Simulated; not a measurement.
Wanted: a high index with no absorption in the visible (onset over 3.2 eV), as computed with an electronic-structure code, r2SCAN, independent particles, without spin-orbit coupling.

Question: Which candidate fits best?
A. SiC (P6_3mc)
B. Ba2ZnP2 (Ibam)
C. RbBr (Fm-3m)
D. BaTe (Fm-3m)
E. SiO2 (P3_121)

Answer: A. SiC: onset 5.14 eV, n(1550 nm) = 2.55, ε∞ 6.46/6.95; BaTe: onset 2.13 eV, n(1550 nm) = 2.49, ε∞ 6.04; Ba2ZnP2: onset 1.21 eV, n(1550 nm) = 3.03, ε∞ 8.70/8.88/10.16; RbBr: onset 4.97 eV, n(1550 nm) = 1.63, ε∞ 2.64; SiO2: onset 8.01 eV, n(1550 nm) = 1.55, ε∞ 2.41/2.42. Onset means α over 10⁴ cm⁻¹ along the first axis, or the direct gap if that lies higher, at a semilocal gap, which is as a rule too small; an indirect gap lets a real crystal absorb weakly lower down.

Wall times in the study that this comes from, which may hold more runs than are used here, on shared hosts:

| run | level | formula | atoms | k-mesh | cutoff | dense mesh | hardware | wall time |
| --- | --- | --- | --- | --- | --- | --- | --- | --- |
| SCF and bands | PBE | SiC | 4 | 8×8×5 | 420 eV | – | 4 threads of Arm Neoverse V2 | 0.96 s |
| SCF and optical response | r2SCAN | SiC | 4 | 8×8×5 | 500 eV | 12×12×5 | 4 threads of Arm Neoverse V2 | 20 s |
| SCF and bands | PBE | BaTe | 2 | 6×6×6 | 420 eV | – | 4 threads of Intel Xeon 6975P-C (Granite Rapids) | 2 s |
| SCF and optical response | r2SCAN | BaTe | 2 | 6×6×6 | 500 eV | 8×8×8 | 4 threads of Intel Xeon 6975P-C (Granite Rapids) | 9.3 s |
| SCF and bands | PBE | Ba2ZnP2 | 10 | 5×5×5 | 420 eV | – | 4 threads of Intel Xeon 6975P-C (Granite Rapids) | 7.2 s |
| SCF and optical response | r2SCAN | Ba2ZnP2 | 10 | 5×5×5 | 500 eV | 6×6×6 | 4 threads of Intel Xeon 6975P-C (Granite Rapids) | 4.7 min |
| SCF and bands | PBE | RbBr | 2 | 6×6×6 | 420 eV | – | 4 threads of Intel Xeon 6975P-C (Granite Rapids) | 0.54 s |
| SCF and optical response | r2SCAN | RbBr | 2 | 6×6×6 | 500 eV | 8×8×8 | 4 threads of Intel Xeon 6975P-C (Granite Rapids) | 5.5 s |
| SCF and bands | PBE | SiO2 | 9 | 5×5×4 | 420 eV | – | 4 threads of Arm Neoverse V1 | 5.8 s |
| SCF and optical response | r2SCAN | SiO2 | 9 | 5×5×4 | 500 eV | 6×6×4 | 4 threads of Arm Neoverse V1 | 66 s |
